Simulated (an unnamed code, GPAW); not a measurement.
**Polarisability and absorbance of two-dimensional Ba2SrP2 (model structure)**

Wanted: the polarisability per area and the absorbance of a Ba2SrP2 (model structure) sheet. The structure is a model built here, which may or may not match a known phase. The cell is first relaxed with the unnamed code.

Program: GPAW 26.7.0. Level of theory: DFT, LDA, plane-wave PAW (GPAW data sets), scalar-relativistic, RPA, optical limit. Results are calculated unless marked as measured.

Most raw output is cut from this account.

### Step 1. Set-up

The cell holds 5 atoms: 2 Ba, 1 Sr and 2 P. Its edges and angles: a = 4.263 Å, b = 4.263 Å, c = 36.834 Å, α = 90.0°, β = 90.0°, γ = 120.0°. All N replaced by P in a single layer of Ba2SrN2. Vacuum lies along c. The height across the vacuum is the one that the program set for its solve, not the one typed.

### Step 2. Relaxation

The structure was built or cut out here, so it is relaxed before any spectrum is computed.

This step: DFT, LDA, plane-wave PAW, default files, scalar-relativistic, relaxation (unnamed code).

File input.yaml:

```yaml
crystal:
  lattice:
    - [4.26264815, 0.0, 0.0]
    - [-2.13132408, 3.69156159, 0.0]
    - [0.0, 0.0, 22.00948249]
  atoms:
    - { symbol: Ba, position: [0.0, 0.0, 0.35194578] }
    - { symbol: Ba, position: [0.33333333, 0.66666667, 0.64805422] }
    - { symbol: Sr, position: [0.66666667, 0.33333333, 0.5] }
    - { symbol: P, position: [0.0, 0.0, 0.58364495] }
    - { symbol: P, position: [0.33333333, 0.66666667, 0.41635505] }
  periodic: [true, true, false]
kpoints:
  mp_grid: { grid: [6, 6, 1] }
scf:
  occupations: { method: fermi_dirac, width: 0.05 }
hamiltonian:
  xc: lda
output:
  forces: true
  stress: true
  write_density: true
  write_potential: true
  elf: true
  volumetric_format: npy
relax:
  f_tol: 0.02
  max_steps: 50
  cell: {}
```

The run is started by

```bash
dft run input.yaml --threads 1 --pin off --max-ram 4096MiB --backend cpu --events-out ev --progress --plain --runs-dir out
```

It took 1.7 min on 1 thread of Arm Neoverse V1, shared host; peak memory 0.63 GiB.

With the open boundary the program solves in a cell lengthened to 36.8 Å along the normal; volumes below are of that cell.

The steps of the relaxation:

```csv
step,energy less that of the first step (eV),largest force component (eV/Å),volume (Å³)
1,0.0000,0.9509,579.62
2,-0.2018,0.5277,604.53
3,-0.3075,0.2218,625.53
4,-0.3232,0.2417,646.83
5,-0.3440,0.0215,655.96
6,-0.3442,0.0018,657.78
7*,-0.3483,0.0017,657.78
8,-0.3483,0.0012,659.70
9*,-0.3484,0.0012,659.70
```

Relaxation steps marked * repeat the geometry before them on a plane-wave basis chosen anew for their cell, so energy and pressure can jump there.

The run keeps the 12 symmetry operations that it works with, so distortions that break them were not tested.

```csv
cell as run,before,after,change
a (Å),4.263,4.548,+6.7 %
b (Å),4.263,4.548,+6.7 %
```

The atoms that moved most (Å, along periodic axes as changes of fractional coordinates times the final cell, across vacuum about the mean position):

```csv
atom,dx,dy,dz,length
Ba1,0.000,0.000,0.067,0.067
Ba2,0.000,0.000,-0.067,0.067
P5,0.000,0.000,0.049,0.049
P4,0.000,0.000,-0.049,0.049
```

Final coordinates:

```xyz
5
Lattice="4.5476 0.0000 0.0000 -2.2738 3.9383 0.0000 0.0000 0.0000 36.8344" Properties=species:S:1:pos:R:3
Ba    0.0000    0.0000    7.8129
Ba    0.0000    2.6255   14.1966
Sr    2.2738    1.3128   11.0047
P     0.0000    0.0000   12.7971
P     0.0000    2.6255    9.2124
```

The relaxation ends with a largest force component of 0.0012 eV/Å.

### Step 3. Ground state

First the ground state: is it a metal or has it a gap?

This step: DFT, LDA, plane-wave PAW (GPAW data sets), scalar-relativistic, ground state (GPAW 26.7.0).

The cell differs from the one that the last finished run ended in (c 36.834 → 22.009 Å).

File gs.py:

```python
from ase import Atoms
from ase.dft.bandgap import bandgap
from gpaw import GPAW, PW, FermiDirac

atoms = Atoms(['Ba', 'Ba', 'Sr', 'P', 'P'],
              cell=[[4.54757233, 0.00000000, 0.00000000],
                    [-2.27378617, 3.93831316, 0.00000000],
                    [0.00000000, 0.00000000, 22.00948249]],
              scaled_positions=[[0.00000000, 1.00000000, 0.35497874],
                                [0.33333333, 0.66666667, 0.64502126],
                                [0.66666667, 0.33333333, 0.50000000],
                                [1.00000000, 1.00000000, 0.58143716],
                                [0.33333333, 0.66666667, 0.41856284]],
              pbc=[True, True, False])
atoms.calc = GPAW(mode=PW(500), xc='LDA', kpts={'size': (6, 6, 1), 'gamma': True},
                  occupations=FermiDirac(0.05), maxiter=150, txt='gs.txt')
print('energy (eV)', atoms.get_potential_energy())
print('Fermi level (eV)', atoms.calc.get_fermi_level())
print('valence electrons', atoms.calc.get_number_of_electrons())
print('gap (eV)', bandgap(atoms.calc, output=None)[0])
print('direct gap (eV)', bandgap(atoms.calc, direct=True, output=None)[0])
atoms.calc.write('gs.gpw')
```

The run is started by

```bash
OMP_NUM_THREADS=1 python gs.py
```

Read-outs, printed or worked out from the files:

* energy: -22.68 eV
* Fermi energy: 1.241 eV
* gap on the k-mesh: 0.2928 eV
* direct gap on the mesh: 0.4147 eV
* electrons: 40

There is a gap, 0.29 eV on this mesh (points off the mesh can give less), so no carriers' term is needed.

### Step 4. Coarser mesh, 6×6×1

A change of the response mesh tests the sum over the zone.

This step: DFT, LDA, plane-wave PAW (GPAW data sets), scalar-relativistic, bands at fixed density (GPAW 26.7.0).

File nscf.py:

```python
from ase.dft.bandgap import bandgap
from gpaw import GPAW, FermiDirac

calc = GPAW('gs.gpw').fixed_density(kpts={'size': (6, 6, 1), 'gamma': True}, nbands=88, convergence={'bands': 82},
                                    occupations=FermiDirac(0.001), txt='nscf.txt')
print('gap (eV)', bandgap(calc, output=None)[0])
print('direct gap (eV)', bandgap(calc, direct=True, output=None)[0])
print('top band over the Fermi level (eV)', min(calc.get_eigenvalues(kpt=k)[81] for k in range(len(calc.get_ibz_k_points()))) - calc.get_fermi_level())
calc.write('full.gpw', mode='all')
```

The run is started by

```bash
OMP_NUM_THREADS=1 python nscf.py
```

### Step 5. Dielectric function on the coarser mesh, 6×6×1

Transitions between filled and empty bands, summed over the zone, give the optical response, so mesh, band count and broadening shape it.

This step: DFT, LDA, plane-wave PAW (GPAW data sets), scalar-relativistic, RPA, optical limit (GPAW 26.7.0).

File df.py:

```python
from gpaw.response.df import DielectricFunction

df = DielectricFunction('full.gpw', frequencies={'type': 'nonlinear', 'domega0': 0.03, 'omega2': 8},
                        ecut=80,
                        eta=0.1,
                        nbands=82,
                        truncation='2D',
                        txt='df.txt')
for direction in ['x']:
    df.get_polarizability(xc='RPA', direction=direction, filename=f'df_{direction}.csv')
```

The run is started by

```bash
OMP_NUM_THREADS=1 python df.py
```

Numbers from this step:

| Property | Result |
| --- | --- |
| static polarisability along x | 13.95 Å |

Some rows of df_x.csv (energy; Re and Im without local fields; Re and Im with them):

```text
0.000000, 15.498379, -0.000000, 13.947905, -0.000000
0.460735, 7.502396, 11.077935, 6.038974, 10.995969
0.943989, 7.911378, 4.446030, 6.255984, 4.053570
1.451455, 5.620328, 6.203943, 4.199847, 5.493085
1.984998, 8.369502, 6.904085, 6.175373, 5.346767
2.546682, 3.093937, 9.504393, 3.284815, 6.730764
3.138794, 0.885291, 7.569282, 1.684879, 5.721555
3.763875, 1.093940, 4.637743, 1.166766, 3.900501
4.424758, -0.293424, 4.518867, 0.061236, 4.124004
5.124608, -0.729069, 5.293731, -0.153854, 4.794896
5.866977, -0.878190, 3.887001, -0.443440, 3.258455
6.655862, -1.040891, 3.642882, -0.425732, 3.102768
7.495775, -2.339265, 2.120085, -1.910824, 2.794932
8.391833, -1.699253, 1.115295, -1.817208, 1.359717
9.349861, -0.896506, 0.757132, -1.033628, 0.672931
10.376517, -0.720512, 0.784897, -0.637697, 0.621237
11.479449, -0.584143, 0.553178, -0.557665, 0.547227
12.667487, -0.258095, 0.481295, -0.245404, 0.432902
13.950874, 0.355041, 0.583032, -0.034858, 0.566907
```

The absorbance of the free sheet, E ∥ x has structure finer than the step of the table below, so its rows give means over 0.5 eV, whole bins alone (the curve runs from 0 to 14.1 eV). Peaks (eV: height): 0.43: 3.30, 1.25: 5.59, 3.18: 10.7, 4.20: 11.1, 5.03: 14.3, 6.12: 13.4, 6.82: 13.6.

Sum at mesh points, not converged in k; values under the direct gap are tails of Lorentzian lines. Table of absorbance of the free sheet, E ∥ x by photon energy; means over each step:

photon energy (eV), absorbance of the free sheet, E ∥ x (%) and a bar from the least value:
```
      0.5        2.0 
      1.0        3.2 ###
      1.5        4.4 #######
      2.0        6.1 ############
      2.5        9.3 #####################
      3.0        9.7 ######################
      3.5        8.4 ###################
      4.0        9.1 #####################
      4.5        9.2 #####################
      5.0       12.3 ##############################
      5.5       11.8 #############################
      6.0       12.1 ##############################
      6.5       10.8 ##########################
      7.0       11.7 ############################
      7.5       10.5 #########################
      8.0        8.4 ###################
      8.5        5.7 ###########
      9.0        4.5 #######
      9.5        4.1 ######
     10.0        3.8 #####
     10.5        4.0 ######
     11.0        3.7 #####
     11.5        3.7 #####
     12.0        3.1 ###
     12.5        3.1 ###
     13.0        3.9 #####
     13.5        4.0 ######
```

The Im polarisability per area, E ∥ x has structure finer than the step of the table below, so its rows give means over 0.5 eV, whole bins alone (the curve runs from 0 to 14.1 eV). Peaks (eV: height): 0.43: 12.5, 1.21: 7.53, 2.59: 6.80, 5.03: 5.24.

Sum at mesh points, not converged in k; values under the direct gap are tails of Lorentzian lines. The Im polarisability per area, E ∥ x by photon energy; means over each step:

photon energy (eV), Im polarisability per area, E ∥ x (Å) and a bar:
```
      0.5        6.9 ##############################
      1.0        5.1 ######################
      1.5        4.9 #####################
      2.0        5.0 #####################
      2.5        6.4 ############################
      3.0        5.6 ########################
      3.5        4.2 #################
      4.0        3.9 ################
      4.5        3.6 ###############
      5.0        4.4 ##################
      5.5        3.9 ################
      6.0        3.6 ###############
      6.5        2.9 ############
      7.0        3.0 ############
      7.5        2.5 ##########
      8.0        1.8 ######
      8.5        1.1 ###
      9.0        0.8 ##
      9.5        0.7 #
     10.0        0.6 #
     10.5        0.6 #
     11.0        0.6 #
     11.5        0.5 #
     12.0        0.4 
     12.5        0.4 
     13.0        0.5 
     13.5        0.5
```

### Step 6. Summary of results

| Item | Value |
| --- | --- |
| static polarisability along x | 13.9 Å |

At this level (LDA, RPA) the Ba2SrP2 sheet has a static in-plane polarisability of 13.95 Å and absorbs 6.9 % of green light at normal incidence. On the mesh the gap is 0.29 eV and the least direct gap 0.41 eV, so on this mesh the band edges lie at different points. Excitons and phonon-assisted transitions are missing; LDA gaps are as a rule too small, which pulls the onset down and the polarisability up. Spin-orbit coupling is left out although heavy atoms are present. The curves end at 14 eV, about where the summed bands run out. GPAW gives the polarisability directly, with the Coulomb interaction cut off across the sheet. The gap is small and seen on the mesh alone; bands may touch between the points, and no carriers' term was added. The sum runs over mesh points 0.27 Å⁻¹ apart with no interpolation, so peaks are partly noise of the mesh; over so small a direct gap single mesh points weigh heavily, so ε∞, n and their changes from run to run can be far off. Besides steps told in other documents, this task had 1 step that ran out of time; those not told in a step above aren't shown.

[Machine, clock and banner lines and Python warnings are left out of the logs.]

[Logs are printed without paths, hosts, clocks, repeated set-up lines and the standing remarks that a program may print on its own settings, such as how far it seeks lower states.]

[Hosts, paths, dates, database ids (printed as entryN), source tags and the programs' standing remarks are cut or masked in the printed files.]
